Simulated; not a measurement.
# MnS2: parallel and opposed starts

A self-consistent run ends on one state, which hangs on the start. Several orders of MnS2 are therefore started and their energies compared.

Program: an electronic-structure code. Level of theory: PBEsol with U = 4 eV on Mn d; plane-wave spin-polarised DFT, collinear, PAW, self-consistent single point; PAW set soft_1. Results are calculated unless marked as measured.

## 1. Starting point

Symmetry: R-3m, No. 166, trigonal system. The conventional cell has a = 3.362 Å, b = 3.362 Å, c = 19.585 Å, α = 90.00°, β = 90.00°, γ = 120.00°. Nearest to Mn lie 6 S at 2.34 Å. S has 3 Mn at 2.34 Å nearest. Farther neighbours and most contacts between anions are not listed.

## 2. Start 1: ferro +

The first start has every moment pointing the same way.

File input.yaml:

```yaml
crystal:
  lattice:
    - [1.6810790954, 0.9705714683, 6.5283768419]
    - [-1.6810790954, 0.9705714683, 6.5283768419]
    - [0.0, -1.9411429365, 6.5283768419]
  atoms:
    - { symbol: Mn, position: [0.0, 0.0, 0.0], spin: 4.5 }
    - { symbol: S, position: [0.5999291, 0.5999291, 0.5999291] }
    - { symbol: S, position: [0.4000709, 0.4000709, 0.4000709] }
magnetization:
  spin_polarized: true
kpoints:
  mp_grid: { grid: [10, 10, 10] }
hamiltonian:
  xc: pbesol
  hubbard:
    sites: [{ species: Mn, l: d, u_eff: 4.0 }]
    projectors: ortho-atomic
  pseudopotentials: { kind: paw, paw: { folder: soft_1 }, xc_functional: pbe }
scf:
  occupations: { method: fermi_dirac, width: 0.05 }
checkpoint:
  write: ground.run
  compress: false
  write_wavefunctions: false
  write_every: 100000
```

Launch:

```bash
dft run input.yaml --threads 4 --pin off --max-ram 8192MiB --backend cpu --events-out ev --progress --plain --runs-dir out
```

Numbers of over 12 decimals in the logs are rounded to 6 here.

The program printed:

```text
basis.fft_grid_basis auto: the FFT boxes are laid along the combinations [[1, 0, -1], [0, 1, -1], [0, 0, 1]] of the cell's own vectors, 3.362, 3.362 and 6.811 Å long. The dense box has 24×24×48 points. Along the cell's own vectors, as sized, it would have 48×48×48, 4.00 times as many. Of the 12 symmetry operations that the crystal satisfies within crystal.symmetry.tolerance (time reversal apart; of a slab, those that [...]
Engine: dft, aarch64-unknown-linux-gnu
Pseudopotentials: kind: paw
Pseudopotential: Mn, paw, valence charge 15, recommended cutoff 420 eV (normal), soft_1/Mn.paw
Pseudopotential: S, paw, valence charge 6, recommended cutoff 420 eV (normal), soft_1/S.paw
Functional definition: PBEsol
  exchange = pbesol_x
  correlation = pbesol_c
Crystal: 3 atoms, lattice volume = 63.910 Å³
Basis set: ecut = 420 eV, 1251 PW (Γ), FFT grids on a1−a3, a2−a3, a3
Bands: 20, of which v1, the nominal top of the filled ones, is band 14 counted from 1 (13 counted from 0)
Symmetry: 12 space group operations
Space group: R-3m (ITA 166), of the structure as read, at distance tolerance 4.0e-5 Å
Magnetic group: BNS 166.97 (UNI 1327), of the structure as read, at distance tolerance 4.0e-5 Å
k-points: 116 of 1000
Non-local potential: Mn, projectors of the file, l = 0: 3, l = 1: 2, l = 2: 3, l = 3: 1
Non-local potential: S, projectors of the file, l = 0: 2, l = 1: 2, l = 2: 1
PAW form: soft (Blöchl's): semilocal exchange-correlation on the pseudo side does not see the compensation charge
PAW frozen core: Mn, regenerated for the run's functional, and the local potential with it (the file was generated under x = pbe(κ = 0.804, μ = 0.219515), c = pbe(β = 0.066725))
PAW frozen core: S, regenerated for the run's functional, and the local potential with it (the file was generated under x = pbe(κ = 0.804, μ = 0.219515), c = pbe(β = 0.066725))
PAW one-centre angular grid: Mn, 590 points (default); XC on 64 Gauss nodes
PAW one-centre angular grid: S, 110 points (default); XC on 64 Gauss nodes
Initial density: superposition of atomic densities (chi_scale 0.1, normalization cell, long waves kept (reshape's long-wave potential 0.10 eV rms))
Starting moments: Σ|m| = 4.5 μB on 1 of 3 sites
Initial wavefunctions: pseudopotential atomic-orbital guess
Functional: x = pbesol(κ = 0.804, μ = 0.123457), c = pbesol(β = 0.046)
SCF iter   1: F=—  HF=-5637.377332 eV  |F-HF|=—  |Δ(HF+E_count)|=         —  Δρ=4.04e-2 (↑2.58e-2 ↓4.04e-2)  dr2=2.33e0  dr2_m=4.75e-1  M=3.125 μB ∫|m|=4.593 μB  β_m=0.30  ethr=3.10e-3  ⟨swp⟩=7.0  Hψ=26539  notcnv=0
preconditioner: auto → Kerker (q_TF=auto, 2.363 Å⁻¹)  [metal: Δε(μ)=0.002 eV  Ē_g=10.296 eV  σ=0.050 eV  W_gap=0.01  n_scr=16 (ndim 8)  ℏωp=20.2 eV  f_vac=0.137  D(μ)=1.73/eV (n_scr^D=10)]
spin=Collinear: Kerker preconditioning applied to the charge; magnetization (m = ρ↑ − ρ↓) channel mixes plain (no charge-response kernel on spin).
SCF iter   2: F=—  HF=-5637.599798 eV  |F-HF|=—  |Δ(HF+E_count)|=   2.22e-1  Δρ=2.77e-2 (↑2.60e-2 ↓2.77e-2)  dr2=1.14e0  dr2_m=3.35e-1  M=3.039 μB ∫|m|=4.604 μB  β_m=0.30  ethr=3.10e-3  ⟨swp⟩=2.1  Hψ=7588  notcnv=0  defer=337
SCF iter   3: F=—  HF=-5637.631235 eV  |F-HF|=—  |Δ(HF+E_count)|=   3.14e-2  Δρ=2.01e-2 (↑2.01e-2 ↓1.90e-2)  dr2=3.91e-1  dr2_m=2.00e-1  M=3.019 μB ∫|m|=4.598 μB  β_m=0.30  ethr=3.10e-3  ⟨swp⟩=2.5  Hψ=6059  notcnv=0  defer=337
SCF iter   4: F=—  HF=-5637.660945 eV  |F-HF|=—  |Δ(HF+E_count)|=   2.97e-2  Δρ=1.40e-2 (↑1.40e-2 ↓1.40e-2)  dr2=6.71e-2  dr2_m=1.07e-1  M=3.009 μB ∫|m|=4.593 μB  β_m=0.30  ethr=1.45e-3  ⟨swp⟩=2.5  Hψ=7377  notcnv=0  defer=342
SCF iter   5: F=—  HF=-5637.717991 eV  |F-HF|=—  |Δ(HF+E_count)|=   5.70e-2  Δρ=1.09e-2 (↑1.09e-2 ↓1.05e-2)  dr2=2.13e-2  dr2_m=6.61e-2  M=3.004 μB ∫|m|=4.559 μB  β_m=0.30  ethr=2.49e-4  ⟨swp⟩=2.5  Hψ=7566  notcnv=0  defer=344
SCF iter   6: F=—  HF=-5637.752326 eV  |F-HF|=—  |Δ(HF+E_count)|=   3.43e-2  Δρ=8.50e-3 (↑8.29e-3 ↓8.50e-3)  dr2=7.13e-3  dr2_m=4.01e-2  M=3.002 μB ∫|m|=4.534 μB  β_m=0.30  ethr=7.90e-5  ⟨swp⟩=2.3  Hψ=7104  notcnv=0  defer=344
SCF iter   7: F=—  HF=-5637.781421 eV  |F-HF|=—  |Δ(HF+E_count)|=   2.91e-2  Δρ=6.82e-3 (↑6.36e-3 ↓6.82e-3)  dr2=2.31e-3  dr2_m=2.51e-2  M=3.001 μB ∫|m|=4.512 μB  β_m=0.30  ethr=2.64e-5  ⟨swp⟩=2.4  Hψ=8607  notcnv=0  defer=346
SCF iter   8: F=—  HF=-5637.793943 eV  |F-HF|=—  |Δ(HF+E_count)|=   1.25e-2  Δρ=5.48e-3 (↑5.43e-3 ↓5.48e-3)  dr2=2.42e-4  dr2_m=1.73e-2  M=3.001 μB ∫|m|=4.486 μB  β_m=0.30  ethr=8.54e-6  ⟨swp⟩=2.1  Hψ=6593  notcnv=0  defer=346
SCF iter   9: F=—  HF=-5637.802361 eV  |F-HF|=—  |Δ(HF+E_count)|=   8.42e-3  Δρ=4.57e-3 (↑4.25e-3 ↓4.57e-3)  dr2=1.19e-4  dr2_m=1.14e-2  M=3.000 μB ∫|m|=4.467 μB  β_m=0.30  ethr=8.95e-7  ⟨swp⟩=2.4  Hψ=8606  notcnv=0  defer=346
SCF iter  10: F=—  HF=-5637.807391 eV  |F-HF|=—  |Δ(HF+E_count)|=   5.03e-3  Δρ=3.88e-3 (↑3.88e-3 ↓3.59e-3)  dr2=5.43e-5  dr2_m=8.17e-3  M=3.000 μB ∫|m|=4.448 μB  β_m=0.30  ethr=4.42e-7  ⟨swp⟩=2.1  Hψ=7851  notcnv=0  defer=346
[...]
spin-set hold released at iteration 11 (site moments contracting): the magnetisation degrees of freedom join the quasi-Newton model from the next iteration; the mixer history was flushed
[...]
SCF 1 converged in 19 iterations: F = -5637.817878 eV  dr2 = 3.87e-8
  greatest PAW one-centre occupation: 1.000 electrons in one spin orbital (limit 2), on the Mn atom at site 0 (counted from 0), in its partial waves of l = 1
Symmetry: 4 space group operations
k-points: 282 of 1000
Initial density: read from a saved state, or passed on in memory by an earlier SCF of this step, an earlier step, the calling program or the single point that the run made first
Starting moments: Σ|m| = 4.5 μB on 1 of 3 sites; this step starts from the density that it was given
[...]
preconditioner: auto → none  [metal: Δε(μ)=0.006 eV  Ē_g=10.077 eV  σ=0.050 eV  W_gap=0.03  n_scr=16 (ndim 8)  ℏωp=20.2 eV  f_vac=0.162  D(μ)=0.57/eV (n_scr^D=2)]
[...]
SCF iter   3: F=—  HF=-5637.817755 eV  |F-HF|=—  |Δ(HF+E_count)|=   1.21e-2  Δρ=1.12e-3 (↑3.84e-4 ↓1.12e-3)  dr2=1.05e-3  dr2_m=1.38e-4  M=3.000 μB ∫|m|=4.347 μB  ethr=3.70e-6  ⟨swp⟩=1.3  Hψ=34997  notcnv=0
SCF iter   4: F=—  HF=-5637.817878 eV  |F-HF|=—  |Δ(HF+E_count)|=   1.23e-4  Δρ=2.91e-5 (↑1.58e-5 ↓2.91e-5)  dr2=1.42e-6  dr2_m=1.58e-7  M=3.000 μB ∫|m|=4.315 μB  ethr=3.70e-6  ⟨swp⟩=1.0  Hψ=24821  notcnv=0
SCF iter   5: F=-5637.817878 eV  HF=-5637.817878 eV  |F-HF|=2.04e-10  |Δ(HF+E_count)|=   2.33e-7  Δρ=1.57e-6 (↑1.57e-6 ↓1.28e-6)  dr2=8.98e-10  dr2_m=9.72e-10  M=3.000 μB ∫|m|=4.314 μB  ethr=3.70e-10  ⟨swp⟩=2.0  Hψ=33157  notcnv=0
SCF iter   6: F=-5637.817878 eV  HF=-5637.817878 eV  |F-HF|=2.73e-10  |Δ(HF+E_count)|=  3.40e-10  Δρ=1.57e-6 (↑1.57e-6 ↓1.31e-6)  dr2=8.58e-10  dr2_m=1.00e-9  M=3.000 μB ∫|m|=4.314 μB  ethr=3.32e-12  ⟨swp⟩=1.0  Hψ=48396  notcnv=0
SCF 2 converged in 6 iterations: F = -5637.817878 eV  dr2 = 8.58e-10
SCF iter   1: F=—  HF=-5636.190077 eV  |F-HF|=—  |Δ(HF+E_count)|=         —  Δρ=2.68e-2 (↑2.68e-2 ↓1.85e-2)  dr2=1.92e-1  dr2_m=1.91e-1  M=3.000 μB ∫|m|=3.697 μB  ethr=3.70e-6  ⟨swp⟩=1.0  Hψ=107297  notcnv=0
preconditioner: auto → none  [metal: Δε(μ)=0.003 eV  Ē_g=10.076 eV  σ=0.050 eV  W_gap=0.02  n_scr=16 (ndim 8)  ℏωp=20.2 eV  f_vac=0.162  D(μ)=0.47/eV (n_scr^D=2)]
SCF iter   2: F=—  HF=-5637.839642 eV  |F-HF|=—  |Δ(HF+E_count)|=         —  Δρ=8.57e-3 (↑8.57e-3 ↓4.21e-3)  dr2=1.68e-1  dr2_m=3.27e-3  M=3.000 μB ∫|m|=4.379 μB  ethr=3.70e-6  ⟨swp⟩=1.1  Hψ=73204  notcnv=0
SCF iter   3: F=—  HF=-5637.817746 eV  |F-HF|=—  |Δ(HF+E_count)|=   2.19e-2  Δρ=6.58e-4 (↑4.22e-4 ↓6.58e-4)  dr2=4.63e-4  dr2_m=1.34e-4  M=3.000 μB ∫|m|=4.343 μB  ethr=3.70e-6  ⟨swp⟩=1.1  Hψ=36551  notcnv=0
SCF iter   4: F=—  HF=-5637.817878 eV  |F-HF|=—  |Δ(HF+E_count)|=   1.33e-4  Δρ=2.30e-5 (↑2.30e-5 ↓1.49e-5)  dr2=3.95e-7  dr2_m=1.32e-7  M=3.000 μB ∫|m|=4.314 μB  ethr=1.71e-6  ⟨swp⟩=1.0  Hψ=24989  notcnv=0
SCF iter   5: F=-5637.817878 eV  HF=-5637.817878 eV  |F-HF|=2.85e-9  |Δ(HF+E_count)|=   1.42e-8  Δρ=1.74e-6 (↑1.74e-6 ↓1.01e-6)  dr2=4.28e-9  dr2_m=3.94e-10  M=3.000 μB ∫|m|=4.314 μB  ethr=3.70e-10  ⟨swp⟩=1.6  Hψ=32470  notcnv=0
SCF iter   6: F=-5637.817878 eV  HF=-5637.817878 eV  |F-HF|=2.69e-9  |Δ(HF+E_count)|=  2.45e-10  Δρ=1.75e-6 (↑1.75e-6 ↓1.01e-6)  dr2=4.11e-9  dr2_m=4.16e-10  M=3.000 μB ∫|m|=4.314 μB  ethr=1.58e-11  ⟨swp⟩=1.0  Hψ=41801  notcnv=0
SCF 3 converged in 6 iterations: F = -5637.817878 eV  dr2 = 4.11e-9
an SCF from another whole filling of 1 corrected shell (2 electrons), with 8 of the crystal's symmetry operations given up (282 k-points in place of 116), reached no lower state that the run goes on to. This is no proof of a minimum. Whole fillings of corrected shells: 2 of 2 tried, 0 with no close
SCF converged after 19 iterations
Magnetization: 3.0002 μB (15.0001 up, 11.9999 down)
Absolute magnetization: 4.3134 μB (∫|ρ↑−ρ↓|, with the PAW one-centre terms)
Spin contamination: 0.4025 ħ² per cell (⟨S²⟩ above its minimum at these occupations)
Per-site moments (μB) at R_I (Å): [(3.372022, 0.965325), (-0.237535, 0.965325), (-0.237535, 0.965325)]
Free energy (F): -5637.817878 eV
Harris-Foulkes:  -5637.817878 eV  (|F-HF|=2.19e-9)
Internal energy: -5637.813907 eV  (E = F + TS)
E sigma→0 (E₀):  -5637.815893 eV
Entropy (-TS):   -0.003971 eV (-1.324 meV/atom)
Fermi energy:    6.049328 eV
--- Per-component energies (eV) ---
  E_band       = -394.572056
  E_kinetic    = 526.466448
  E_local      = -4287.202152  (includes V_loc(G=0)·N_el)
  E_nonlocal   = 526.470986
  E_hartree    = 1756.668561
  E_xc         = -283.549960
  E_vxc        = -303.112220  (∫ρ·V_xc dr)
  E_hubbard    = 2.038753  (on-site DFT+U / exact-exchange correction)
  E_vhub       = -6.745889  (the Hubbard potential's part of the band-sum identity)
  E_paw        = -2480.274294  (= ΣΔE_a)
  E_vpaw       = -363.795294  (= ΣTr[D̂ρ^β])
  E_aug_tail   = 0.000095  (compensation charges beyond the density's cutoff)
  E_ewald      = -1398.725894
  E_core_change = 0.293549  (= ΣΔE_core)
  E_smearing   = -0.003971  (= −TS)
  E_closure    = 0.000000  (closes the sum)
  Σ components = -5637.817878   (vs F -5637.817878, Δ=0.00e0)
Occupation matrices written to <dir>
```

The job ended after 1.8 min (4 threads of Arm Neoverse V1, shared host; peak memory 1.8 GiB).

Reading the cycles: dr2 is the Hartree energy of the density residual (eV), the measure of convergence; HF is the Harris–Foulkes estimate of the energy, which meets the free energy F at convergence.

Site moment by atom:

| atom | site moment (μB) |
| --- | --- |
| Mn1 | 3.37 |
| S2 | -0.24 |
| S3 | -0.24 |

The run ends ferromagnetic, with moments up to 3.37 μB.

## 3. Run 2 (antiferro q=(0,0,1/2) +−)

Wavevectors q are in fractions of the reciprocal vectors of the first cell as typed.

Opposed moments come next; the k mesh has the same density, so that energies compare.

The shells start from the occupation matrices of the lowest run so far, in the hope that the orders share one orbital state.

This order needs a doubled cell of 6 atoms.

File input.yaml:

```yaml
crystal:
  lattice:
    - [1.6810790954, 0.9705714683, 6.5283768419]
    - [-1.6810790954, 0.9705714683, 6.5283768419]
    - [0.0, -3.882285873, 13.0567536838]
  atoms:
    - { symbol: Mn, position: [0.0, 0.0, 0.0], spin: 4.5 }
    - { symbol: Mn, position: [0.0, 0.0, 0.5], spin: -4.5 }
    - { symbol: S, position: [0.5999291, 0.5999291, 0.29996455] }
    - { symbol: S, position: [0.5999291, 0.5999291, 0.79996455] }
    - { symbol: S, position: [0.4000709, 0.4000709, 0.20003545] }
    - { symbol: S, position: [0.4000709, 0.4000709, 0.70003545] }
magnetization:
  spin_polarized: true
kpoints:
  mp_grid: { grid: [10, 10, 5] }
hamiltonian:
  xc: pbesol
  hubbard:
    occupation_matrices:
      a0_more:
        matrix:
          - [0.9905, 0.0, 0.0, 0.0, 0.0]
          - [0.0, 0.8432, 0.0, 0.0, -0.1014]
          - [0.0, 0.0, 0.8432, -0.1014, 0.0]
          - [0.0, 0.0, -0.1014, 0.9229, 0.0]
          - [0.0, -0.1014, 0.0, 0.0, 0.9229]
      a0_less:
        matrix:
          - [0.0651, 0.0, 0.0, 0.0, 0.0]
          - [0.0, 0.25, 0.0, 0.0, 0.1255]
          - [0.0, 0.0, 0.25, 0.1255, 0.0]
          - [0.0, 0.0, 0.1255, 0.1619, 0.0]
          - [0.0, 0.1255, 0.0, 0.0, 0.1619]
    sites:
      - { site: 0, l: d, u_eff: 4.0, starting_ns: [{ spin: up, occupation_matrix: a0_more }, { spin: down, occupation_matrix: a0_less }] }
      - { site: 1, l: d, u_eff: 4.0, starting_ns: [{ spin: up, occupation_matrix: a0_less }, { spin: down, occupation_matrix: a0_more }] }
    projectors: ortho-atomic
  pseudopotentials: { kind: paw, paw: { folder: soft_1 }, xc_functional: pbe }
scf:
  occupations: { method: fermi_dirac, width: 0.05 }
  lower_state_search: "off"
checkpoint:
  write: ground.run
  compress: false
  write_wavefunctions: false
  write_every: 100000
```

The program printed:

```text
[...]
Crystal: 6 atoms, lattice volume = 127.821 Å³
Basis set: ecut = 420 eV, 2491 PW (Γ), FFT grids on a1−a2, a2, −a1−a2+a3
Bands: 38, of which v1, the nominal top of the filled ones, is band 27 counted from 1 (26 counted from 0)
[... 1 set-up line as in the run before ...]
[...]
k-points: 141 of 500
[...]
Starting moments: Σ|m| = 9 μB on 2 of 6 sites
Starting magnetic order: antiferromagnet; a translation exchanges its spin sublattices: spin-degenerate at every k-point
[...]
SCF iter   1: F=—  HF=-11275.324937 eV  |F-HF|=—  |Δ(HF+E_count)|=         —  Δρ=4.16e-2 (↑4.16e-2 ↓4.16e-2)  dr2=5.93e0  dr2_m=1.48e0  M=0.000 μB ∫|m|=8.172 μB  β_m=0.30  ethr=3.10e-3  ⟨swp⟩=8.5  Hψ=27207  notcnv=0  defer=147
[...]
SCF iter  17: F=-11275.458939 eV  HF=-11275.458939 eV  |F-HF|=5.85e-9  |Δ(HF+E_count)|=   4.77e-8  Δρ=1.12e-6 (↑1.12e-6 ↓1.12e-6)  dr2=7.88e-9  dr2_m=8.68e-11  M=0.000 μB ∫|m|=8.126 μB  ethr=9.37e-11  ⟨swp⟩=1.0  Hψ=12748  notcnv=0
SCF 1 converged in 17 iterations: F = -11275.458939 eV  dr2 = 7.88e-9
[...]
SCF converged after 17 iterations
an eigenvalue changed by more than its tolerance at an iteration that met the thresholds in force, so the SCF went on 1 time: the last check found none over its tolerance
Magnetization: 0.0000 μB (27.0000 up, 27.0000 down)
Absolute magnetization: 8.1165 μB (∫|ρ↑−ρ↓|, with the PAW one-centre terms)
[...]
Per-site moments (μB) at R_I (Å): [(3.277742, 0.965325), (-3.277742, 0.965325), (0.072956, 0.965325), (-0.072956, 0.965325), (-0.072956, 0.965325), (0.072956, 0.965325)]
Free energy (F): -11275.458939 eV
[...]
Internal energy: -11275.450678 eV  (E = F + TS)
E sigma→0 (E₀):  -11275.454809 eV
Entropy (-TS):   -0.008260 eV (-1.377 meV/atom)
Fermi energy:    5.923286 eV
[...]
--- Specified on-site occupations, and those of the state reported ---
  electrons in the specified blocks: 10.8232 specified, 10.8522 found
  site 0 (l=d) ↓: largest change of an orbital's occupation 0.0298; electrons 0.8889 specified, 0.9359 found; spectral distance 0.0334
  site 1 (l=d) ↑: largest change of an orbital's occupation 0.0298; electrons 0.8889 specified, 0.9359 found; spectral distance 0.0334
[...]
Occupation matrices written to <dir>
```

Elapsed: 18 s, on 4 threads; peak memory 1.2 GiB; 72 s of CPU time.

Site moment by atom:

| atom | site moment (μB) |
| --- | --- |
| Mn1 | 3.28 |
| Mn2 | -3.28 |
| S3 | 0.07 |
| S4 | -0.07 |
| S5 | -0.07 |
| S6 | 0.07 |

The run ends antiferromagnetic, with moments up to 3.28 μB, 29.5 meV an atom above the first run in free energy.

## 4. Energies of the orders

Lowest of the starts tried; no proof of the ground state. Ranking, by row:

| typed order | final state | order kept | energy over the lowest (meV an atom) | energy (meV a magnetic atom) | largest moment (μB) | net moment (μB a cell) | atoms |
| --- | --- | --- | --- | --- | --- | --- | --- |
| ferro + | ferromagnetic | yes | 0 | 0 | 3.372 | 3 | 3 |
| antiferro q=(0,0,1/2) +- | antiferromagnetic | yes | 29.47 | 88.41 | 3.278 | 0 | 6 |

## 5. What came out

```json
{
 "lowest state found": "ferromagnetic (typed ferro +)",
 "largest site moment in that state": "3.37 μB",
 "net moment a cell in that state": "3 μB",
 "next state": "antiferromagnetic, 88.4 meV a magnetic atom higher"
}
```

In words: Of the runs that finished, the ferromagnetic state from the start «ferro +» lies lowest, with moments up to 3.37 μB, 88 meV a magnetic atom below the next, an antiferromagnetic state. The moments on Mn change by no more than 3 % between the orders, so they keep their size.

What this leaves open: Only 2 distinct collinear end states were compared; further patterns, canted and longer-period orders are not in the ranking. The cell is a computed entry of a database, at its computed volume; whether it is the phase that this substance takes at low temperature was not checked, so the results belong to this structure alone.

[Logs and program files are shortened in this print: banners, set-up blocks, solver, clock and traceback lines can be left out without a mark of their own.]

[Logs are printed without paths, hosts, clocks, repeated set-up lines and the standing remarks that a program may print on its own settings, such as how far it seeks lower states.]

[Hosts, paths, dates, database ids (printed as entryN), source tags and the programs' standing remarks are cut or masked in the printed files.]

[Where a cell is said to come from a database of computed structures, the database is the Materials Project.]
